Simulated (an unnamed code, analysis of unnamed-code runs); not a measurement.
# monolayer RhCl3 with a Pd adatom (hollow): binding, spin and levels

Question: how strongly does the Pd adatom (hollow) bind to monolayer RhCl3, in which spin state, and does it put states into the gap? Model: a cell of 32 host atoms with 1 Pd put in, with vacuum above and below.

Program: the unnamed code. Level of theory: plane-wave PAW DFT, PBE and PBE0; supercells relaxed in a periodic cell with vacuum, the primitive cell and the final single points with the Coulomb interaction cut along the normal. Results are calculated unless marked as measured.

## (1) Starting point

The cell holds 33 atoms: 8 Rh, 24 Cl and 1 Pd. Cell: a = 12.149 Å, b = 12.149 Å, c = 37.000 Å, α = 90.0°, β = 90.0°, γ = 120.0°. It derives from RhCl3 (RhCl3 monolayer (from C2/m)), repeated 2×2×1. Vacuum lies along c. Nearest the centre at fractional (0.333, 0.333, 0.576): Pd33 at 0.00 Å, Cl19 at 2.48 Å, Cl4 at 2.54 Å, Cl5 at 2.54 Å, Rh9 at 3.49 Å, Rh18 at 3.49 Å, Cl6 at 4.12 Å, Cl13 at 4.30 Å.

As a file:

```xyz
33
Lattice="12.1487 -0.0035 0.0000 -6.0723 10.5222 0.0000 0.0000 0.0000 37.0000" Properties=species:S:1:pos:R:3
Rh    4.0909    0.0707   18.5000
Rh   -1.9825    3.5792   18.5000
Cl   -3.0576    5.2239   19.8086
Cl   -0.0209    3.6881   19.8094
Cl    3.2053    1.8244   19.8094
Cl    2.1299    3.6871   17.1914
Cl    4.9774    1.8238   17.1906
Cl   -0.9068    5.2229   17.1906
Rh    1.0548    5.3318   18.5000
Rh   -5.0187    8.8403   18.5000
Cl   -6.0938   10.4851   19.8086
Cl   -3.0571    8.9492   19.8094
Cl    0.1692    7.0855   19.8094
Cl   -0.9063    8.9482   17.1914
Cl    1.9413    7.0849   17.1906
Cl   -3.9430   10.4840   17.1906
Rh   10.1653    0.0690   18.5000
Rh    4.0919    3.5774   18.5000
Cl    3.0167    5.2222   19.8086
Cl    6.0534    3.6864   19.8094
Cl    9.2797    1.8226   19.8094
Cl    8.2042    3.6853   17.1914
Cl   11.0518    1.8220   17.1906
Cl    5.1675    5.2212   17.1906
Rh    7.1291    5.3301   18.5000
Rh    1.0557    8.8385   18.5000
Cl   -0.0195   10.4833   19.8086
Cl    3.0172    8.9475   19.8094
Cl    6.2435    7.0837   19.8094
Cl    5.1681    8.9464   17.1914
Cl    8.0156    7.0831   17.1906
Cl    2.1314   10.4823   17.1906
Pd    2.0254    3.5062   21.3071
```

The cell's shortest repeat is 12.1 Å.

## (2) The perfect sheet

One layer is cut from the bulk crystal and relaxed, atoms and in-plane cell, with the Coulomb interaction cut along the normal so that the layer doesn't feel its images.

File cell/input.yaml:

```yaml
crystal:
  lattice:
    - [5.947531, 0.0, 0.0]
    - [-2.971296, 5.152138, 0.0]
    - [0.0, 0.0, 26.49423]
  atoms:
    - { symbol: Rh, position: [0.6799902, 0.0139902, 0.5] }
    - { symbol: Rh, position: [0.0139902, 0.6799902, 0.5] }
    - { symbol: Cl, position: [0.0, 1.0, 0.5470712] }
    - { symbol: Cl, position: [0.349, 0.699, 0.5470712] }
    - { symbol: Cl, position: [0.699, 0.349, 0.5470712] }
    - { symbol: Cl, position: [0.6939803, 0.6939803, 0.4529288] }
    - { symbol: Cl, position: [0.9949803, 0.3449803, 0.4529288] }
    - { symbol: Cl, position: [0.3449803, 0.9949803, 0.4529288] }
  periodic: [true, true, false]
basis:
  ecutwfc: 420
  xc_grid: 2
hamiltonian:
  xc: pbe
kpoints:
  mp_grid: { grid: [7, 7, 1] }
scf:
  occupations: { method: fermi_dirac, width: 0.02 }
  max_iter: 100
relax:
  f_tol: 0.005
  max_steps: 60
  cell: {}
output:
  forces: true
checkpoint:
  write: "../cell.run"
  compress: false
  write_wavefunctions: false
  write_every: 100000
```

The run is started by

```console
$ dft run input.yaml --threads 8 --pin off --max-ram 13189MiB --backend cpu --events-out ev --progress --plain --runs-dir out
```

Numbers of over 12 decimals in the logs are rounded to 6 here.

The program printed:

```text
[... repeated set-up lines and file paths are left out, and long positions are rounded to six places ...]
Warning: crystal.periodic: the lattice vector that does not repeat stood 0.000° off the slab's normal, 26.494 Å along it as the deck builds it. [...]
crystal.periodic: the lattice vector that does not repeat stood 0.000° off the slab's normal, 26.494 Å along it as the deck builds it. [...]
Engine: dft, aarch64-unknown-linux-gnu
Pseudopotentials: kind: paw
Pseudopotential: Rh, paw, valence charge 17, recommended cutoff 420 eV (normal), Rh.paw
Pseudopotential: Cl, paw, valence charge 7, recommended cutoff 420 eV (normal), Cl.paw
Functional definition: PBE
  parameter kappa = 0.804
  parameter beta = 0.066725
  exchange = pbe_x(kappa = kappa, mu = beta*pi^2/3)
  correlation = pbe_c(beta = beta)
Crystal: 8 atoms, lattice volume = 882.150 Å³
Basis set: ecut = 420 eV, 17177 PW (Γ), exchange–correlation on 80×80×400 points (8 copies of the dense FFT grid, shifted against one another)
Bands: 46, of which v1, the nominal top of the filled ones, is band 38 counted from 1 (37 counted from 0)
Symmetry: 4 space group operations
Space group: C2/m (ITA 12), of the structure as read, at distance tolerance 9.6e-5 Å
k-points: 16 of 49
Non-local potential: Rh, projectors of the file, l = 0: 3, l = 1: 2, l = 2: 2, l = 3: 1
Non-local potential: Cl, projectors of the file, l = 0: 2, l = 1: 2, l = 2: 2
PAW form: soft (Blöchl's): semilocal exchange-correlation on the pseudo side does not see the compensation charge
PAW one-centre angular grid: Rh, 590 points (default); XC on 64 Gauss nodes
PAW one-centre angular grid: Cl, 110 points (default); XC on 64 Gauss nodes
Initial density: superposition of atomic densities (neutral atoms: chi_scale 0, normalization atom), corrected by the library's trained network
Initial wavefunctions: pseudopotential atomic-orbital guess
Functional: x = pbe(κ = 0.804, μ = 0.219515), c = pbe(β = 0.066725)
SCF iter   1: F=—  HF=-19287.637668 eV  |F-HF|=—  |Δ(HF+E_count)|=         —  Δρ=1.24e-3  dr2=2.31e-2  ethr=1.77e-3  ⟨swp⟩=21.6  Hψ=5456  notcnv=0
preconditioner: auto → Resta (q_TF=auto, 1.813 Å⁻¹)  ε∞=2.0  [insulator: Δε(μ)=1.853 eV  Ē_g=9.880 eV  σ=0.020 eV  W_gap=1.00  n_scr=94 (ndim 8)  ℏωp=9.7 eV  f_vac=0.786  D(μ)=0.00/eV (n_scr^D=0)  ε∞_Penn≈2.0  vacuum switching on, ρ_ref=7.1e-3 e/Å³]
SCF iter   2: F=—  HF=-19287.638134 eV  |F-HF|=—  |Δ(HF+E_count)|=   4.67e-4  Δρ=1.25e-3  dr2=1.68e-2  ethr=3.03e-5  ⟨swp⟩=4.8  Hψ=1988  notcnv=0  defer=64
SCF iter   3: F=—  HF=-19287.635878 eV  |F-HF|=—  |Δ(HF+E_count)|=   2.26e-3  Δρ=3.84e-4  dr2=1.63e-3  ethr=2.22e-5  ⟨swp⟩=2.5  Hψ=1216  notcnv=0  defer=64
[...]
relax step   5: F+E_penalty+E_count = -19287.90168754 eV  Δ(F+E_penalty+E_count) = -1.352e-3 eV  max|allowed force component| = 3.467e-3 eV/Å  Δτ_max = 0.0000 Å  P = +0.004 N/m  Ω = 919.862 Å³  fix = [c, alpha, beta]  reactions: c +0.000 N/m; alpha +0.000, beta +0.000 N/m/rad  stress off target by 6.48e-3 N/m on what of the cell is left free  SCF on the basis re-selected at this cell (its energy is not comparable with the rows above)  (7 SCF iters)
basis re-selected at this cell: Δ(F+E_penalty+E_count) = -1.352e-3 eV, ΔP = +0.001 N/m vs the last step (what re-selecting the basis moved, of the pressure what is left beyond the Pulay correction that the steps carried, after the strain that the cell walked [...]
SCF converged after 7 iterations
Free energy (F): -19287.901688 eV
Harris-Foulkes:  -19287.901688 eV  (|F-HF|=2.34e-9)
Internal energy: -19287.901688 eV  (E = F + TS)
E sigma→0 (E₀):  -19287.901688 eV
Fermi energy:    -5.757811 eV
--- Per-component energies (eV) ---
  E_band       = -1672.987768
  E_kinetic    = 2107.429894
  E_local      = -104442.849322  (includes V_loc(G=0)·N_el)
  E_nonlocal   = 881.837628
  E_hartree    = 50793.506512
  E_xc         = -1081.397659
  E_vxc        = -1282.434435  (∫ρ·V_xc dr)
  E_paw        = -11129.872851  (= ΣΔE_a)
  E_vpaw       = -523.987038  (= ΣTr[D̂ρ^β])
  E_aug_tail   = 0.002277  (compensation charges beyond the density's cutoff)
  E_ewald      = 43583.441833
  E_smearing   = -0.000000  (= −TS)
  E_closure    = 0.000000  (closes the sum)
  Σ components = -19287.901688   (vs F -19287.901688, Δ=0.00e0)
--- Forces (eV/Å), atoms counted from 1 ---
  atom   1  Rh     0.00179865    -0.00103903     0.00000000
  atom   2  Rh    -0.00179865     0.00103903    -0.00000000
  atom   3  Cl     0.00091028     0.00157577     0.00346728
  atom   4  Cl     0.00038593    -0.00151534     0.00035633
  atom   5  Cl    -0.00150549    -0.00042272     0.00035633
  atom   6  Cl    -0.00091028    -0.00157577    -0.00346728
  atom   7  Cl     0.00150549     0.00042272    -0.00035633
  atom   8  Cl    -0.00038593     0.00151534    -0.00035633
  max |Σ_I F_I| component: 0.00e0 eV/Å
--- 2D stress c σ (N/m, compression-positive) ---
        0.002754       0.002152       0.000000
        0.002152       0.005236      -0.000000
        0.000000      -0.000000       0.000000
  P = ½ c Tr σ = 0.0040 N/m
--- Relaxed structure (4 steps of the walk, 4 accepted, 1 SCFs on fresh bases) ---
  F+E_penalty+E_count = -19287.90168754 eV   max|allowed force component| = 3.467e-3 eV/Å   (the final SCF, on the basis selected at the relaxed cell)
  cell:  # Å, volume = 919.8623 Å³
    - [6.074338, -0.00174974, 0]
    - [-3.036163, 5.261112, 0]
    - [0, 0, 28.788461]
  atoms:
    - { symbol: Rh, position: [0.680309, 0.013671, 0.460154] }
    - { symbol: Rh, position: [0.013671, 0.680309, 0.460154] }
    - { symbol: Cl, position: [-0.007067, 0.992933, 0.505609] }
    - { symbol: Cl, position: [0.347001, 0.701128, 0.505639] }
    - { symbol: Cl, position: [0.701128, 0.347001, 0.505639] }
    - { symbol: Cl, position: [0.701047, 0.701047, 0.414698] }
    - { symbol: Cl, position: [0.992853, 0.346979, 0.414669] }
    - { symbol: Cl, position: [0.346979, 0.992853, 0.414669] }
```

Wall time 50 s (8 threads of Arm Neoverse N1, shared host); peak memory 2.4 GiB.

The in-plane vectors went from 5.948 and 5.948 Å, as in the bulk, to 6.074 and 6.074 Å; the layer is 2.62 Å thick between its outer atoms.

## (3) Does the sheet stay flat and symmetric?

The defect-free supercell is relaxed from atoms displaced by 0.08 Å at random. A buckling or a charge-density wave of the sheet itself would otherwise be counted to the defect.

File pristine.relax/input.yaml:

```yaml
crystal:
  lattice:
    - [12.1486764838, -0.0034994872, 0.0]
    - [-6.0723254208, 10.5222248853, 0.0]
    - [0.0, 0.0, 15.0]
  atoms:
    - { symbol: Rh, position: [0.3401546682, 0.0068354943, 0.5] }
    - { symbol: Rh, position: [0.0068354943, 0.3401546682, 0.5] }
    - { symbol: Cl, position: [-0.0035335032, 0.4964664968, 0.5872400854] }
    - { symbol: Cl, position: [0.1735006816, 0.3505638737, 0.5872961928] }
[... 22 atom lines left out ...]
    - { symbol: Cl, position: [0.4964664968, 0.9964664968, 0.5872400854] }
    - { symbol: Cl, position: [0.6735006816, 0.8505638737, 0.5872961928] }
    - { symbol: Cl, position: [0.8505638737, 0.6735006816, 0.5872961928] }
    - { symbol: Cl, position: [0.8505236657, 0.8505236657, 0.4127599146] }
    - { symbol: Cl, position: [0.9964262888, 0.6734894809, 0.4127038072] }
    - { symbol: Cl, position: [0.6734894809, 0.9964262888, 0.4127038072] }
basis:
  ecutwfc: 420
  xc_grid: 2
hamiltonian:
  xc: pbe
kpoints:
  mp_grid: { grid: [2, 2, 1] }
scf:
  occupations: { method: fermi_dirac, width: 0.01 }
  max_iter: 100
output:
  forces: true
relax:
  f_tol: 0.015
  max_steps: 100
  random_displacement: { amplitude: 0.08, seed: 545 }
```

The program printed:

```text
[...]
Crystal: 32 atoms, lattice volume = 1917.148 Å³
Basis set: ecut = 420 eV, 37557 PW (Γ), exchange–correlation on 180×180×216 points (8 copies of the dense FFT grid, shifted against one another)
Bands: 184, of which v1, the nominal top of the filled ones, is band 152 counted from 1 (151 counted from 0)
Symmetry: 1 space group operations
k-points: 4
[...]
SCF iter   1: F=—  HF=-77150.532074 eV  |F-HF|=—  |Δ(HF+E_count)|=         —  Δρ=2.18e-3  dr2=1.13e-1  ethr=1.77e-3  ⟨swp⟩=7.0  Hψ=3071  notcnv=0  defer=6
[...]
SCF iter   9: F=-77150.551403 eV  HF=-77150.551402 eV  |F-HF|=1.42e-6  |Δ(HF+E_count)|=   3.72e-6  Δρ=7.34e-6  dr2=1.05e-6  ethr=1.85e-9  ⟨swp⟩=4.0  Hψ=2056  notcnv=0
SCF 1 converged in 9 iterations: F = -77150.551403 eV  dr2 = 1.05e-6
[...]
- { symbol: Cl, position: [-0.003481, 0.496935, 0.587565] }
    - { symbol: Cl, position: [0.173693, 0.351103, 0.587496] }
    - { symbol: Cl, position: [0.350307, 0.173857, 0.587445] }
    - { symbol: Cl, position: [0.350658, 0.351122, 0.412916] }
    - { symbol: Cl, position: [0.496396, 0.173945, 0.412961] }
    - { symbol: Cl, position: [0.173610, 0.497009, 0.412942] }
    - { symbol: Rh, position: [0.340316, 0.507416, 0.500217] }
    - { symbol: Rh, position: [0.006752, 0.840509, 0.500178] }
    - { symbol: Cl, position: [-0.003434, 0.996872, 0.587491] }
    - { symbol: Cl, position: [0.173412, 0.850807, 0.587405] }
[...]
- { symbol: Rh, position: [0.840284, 0.007384, 0.500304] }
    - { symbol: Rh, position: [0.506789, 0.340581, 0.500269] }
[...]
- { symbol: Rh, position: [0.840124, 0.507182, 0.500303] }
    - { symbol: Rh, position: [0.506937, 0.840769, 0.500303] }
[...]
- { symbol: Cl, position: [0.850474, 0.673892, 0.587518] }
    - { symbol: Cl, position: [0.850442, 0.850997, 0.412977] }
    - { symbol: Cl, position: [0.996303, 0.673793, 0.412923] }
    - { symbol: Cl, position: [0.673633, 0.997191, 0.413105] }
[key lines of the parts left out:]
SCF converged after 8 iterations
Free energy (F): -77151.607016 eV
Fermi energy:    -1.373290 eV
```

Run time: 94 s. Hardware: 8 threads; peak memory 6.1 GiB.

At a 2×2×1 Γ-centred mesh the symmetric supercell lies within 1 meV an atom of the primitive cell's dense mesh.

It returns to the energy of the symmetric cell, so the symmetric sheet is kept as the host.

## (4) Band edges against the vacuum level

With the interaction cut along the normal, the potential far from the sheet is the zero of energy, so band edges and defect states of different cells share one scale, as long as a cell has no dipole along the normal.

File host/input.yaml:

```yaml
crystal:
  lattice:
    - [6.0743382419, -0.0017497436, 0.0]
    - [-3.0361627104, 5.2611124427, 0.0]
    - [0.0, 0.0, 37.0]
  atoms:
    - { symbol: Rh, position: [0.6803093363, 0.0136709887, 0.5] }
    - { symbol: Rh, position: [0.0136709887, 0.6803093363, 0.5] }
    - { symbol: Cl, position: [-0.0070670064, 0.9929329936, 0.5353676022] }
    - { symbol: Cl, position: [0.3470013632, 0.7011277474, 0.5353903484] }
    - { symbol: Cl, position: [0.7011277474, 0.3470013632, 0.5353903484] }
    - { symbol: Cl, position: [0.7010473314, 0.7010473314, 0.4646323978] }
    - { symbol: Cl, position: [0.9928525776, 0.3469789618, 0.4646096516] }
    - { symbol: Cl, position: [0.3469789618, 0.9928525776, 0.4646096516] }
  periodic: [true, true, false]
basis:
  ecutwfc: 420
  xc_grid: 2
hamiltonian:
  xc: pbe
kpoints:
  mp_grid: { grid: [4, 4, 1] }
  band_path: { path: [VBM, CBM], npoints: 1 }
scf:
  occupations: { method: fixed }
  max_iter: 100
output:
  forces: true
  eigenvalues: true
  write_potential: true
  volumetric_format: npy
```

The program printed:

```text
[...]
Crystal: 8 atoms, lattice volume = 1182.241 Å³
Basis set: ecut = 420 eV, 23085 PW (Γ), exchange–correlation on 90×90×500 points (8 copies of the dense FFT grid, shifted against one another)
Bands: 46, of which v1, the nominal top of the filled ones, is band 38 counted from 1 (37 counted from 0)
Symmetry: 4 space group operations
[...]
k-points: 7 of 16
[...]
SCF iter   1: F=—  HF=-19287.903782 eV  |F-HF|=—  |Δ(HF+E_count)|=         —  Δρ=1.22e-3  dr2=2.64e-2  ethr=1.77e-3  ⟨swp⟩=6.4  Hψ=1533  notcnv=0  defer=36
[...]
SCF iter   8: F=-19287.901727 eV  HF=-19287.901727 eV  |F-HF|=1.80e-8  |Δ(HF+E_count)|=   1.13e-7  Δρ=5.16e-7  dr2=3.08e-9  ethr=3.34e-11  ⟨swp⟩=50.9  Hψ=3008  notcnv=0
the search or the solves at the SCF's close seem to have found levels that the self-consistency loop had missed (the run counts 1). By its estimate they hold under 1e-12 electrons; where the run keeps them, the occupations were computed again with them
SCF 1 converged in 8 iterations: F = -19287.901727 eV  dr2 = 3.08e-9
[...]
NSCF: frozen V_eff on 13 k-points
[...]
SCF converged after 8 iterations
an eigenvalue changed by more than its tolerance at an iteration that met the thresholds in force, so the SCF went on 1 time: the last check found none over its tolerance
Free energy (F): -19287.901727 eV
[...]
Internal energy: -19287.901727 eV  (E = F + TS)
E sigma→0 (E₀):  -19287.901727 eV
Fermi energy:    -6.567777 eV
[...]
--- Forces (eV/Å), atoms counted from 1 ---
  atom   1  Rh     0.00181871    -0.00105061     0.00000000
  atom   2  Rh    -0.00181871     0.00105061     0.00000000
  atom   3  Cl     0.00091220     0.00157910     0.00343567
  atom   4  Cl     0.00039848    -0.00152522     0.00033764
  atom   5  Cl    -0.00152032    -0.00041679     0.00033764
  atom   6  Cl    -0.00091220    -0.00157910    -0.00343567
  atom   7  Cl     0.00152032     0.00041679    -0.00033764
  atom   8  Cl    -0.00039848     0.00152522    -0.00033764
  max |Σ_I F_I| component: 2.17e-19 eV/Å
--- Band table (eV; the first three rows and the last of 7) ---
[...]
[... further k-points left out ...]
  ° read free of the cell's end (the report's vacuum.weakly_bound_levels)
```

Elapsed: 33 s, on 8 threads; peak memory 2.3 GiB; 4.2 min of CPU time.

The band edges were searched for over the zone, on the density of this mesh. The valence top lies 6.57 eV and the conduction bottom 4.92 eV below the vacuum level: a gap of 1.65 eV.

[end of part 1 of 3]

[Logs are printed without paths, hosts, clocks, repeated set-up lines and the standing remarks that a program may print on its own settings, such as how far it seeks lower states.]

[Hosts, paths, dates, database ids (printed as entryN), source tags and the programs' standing remarks are cut or masked in the printed files.]

[Maps of the electrostatic potential energy from the unnamed code leave out the sawtooth potential of an applied field or a dipole correction, so their vacuum need not be flat.]
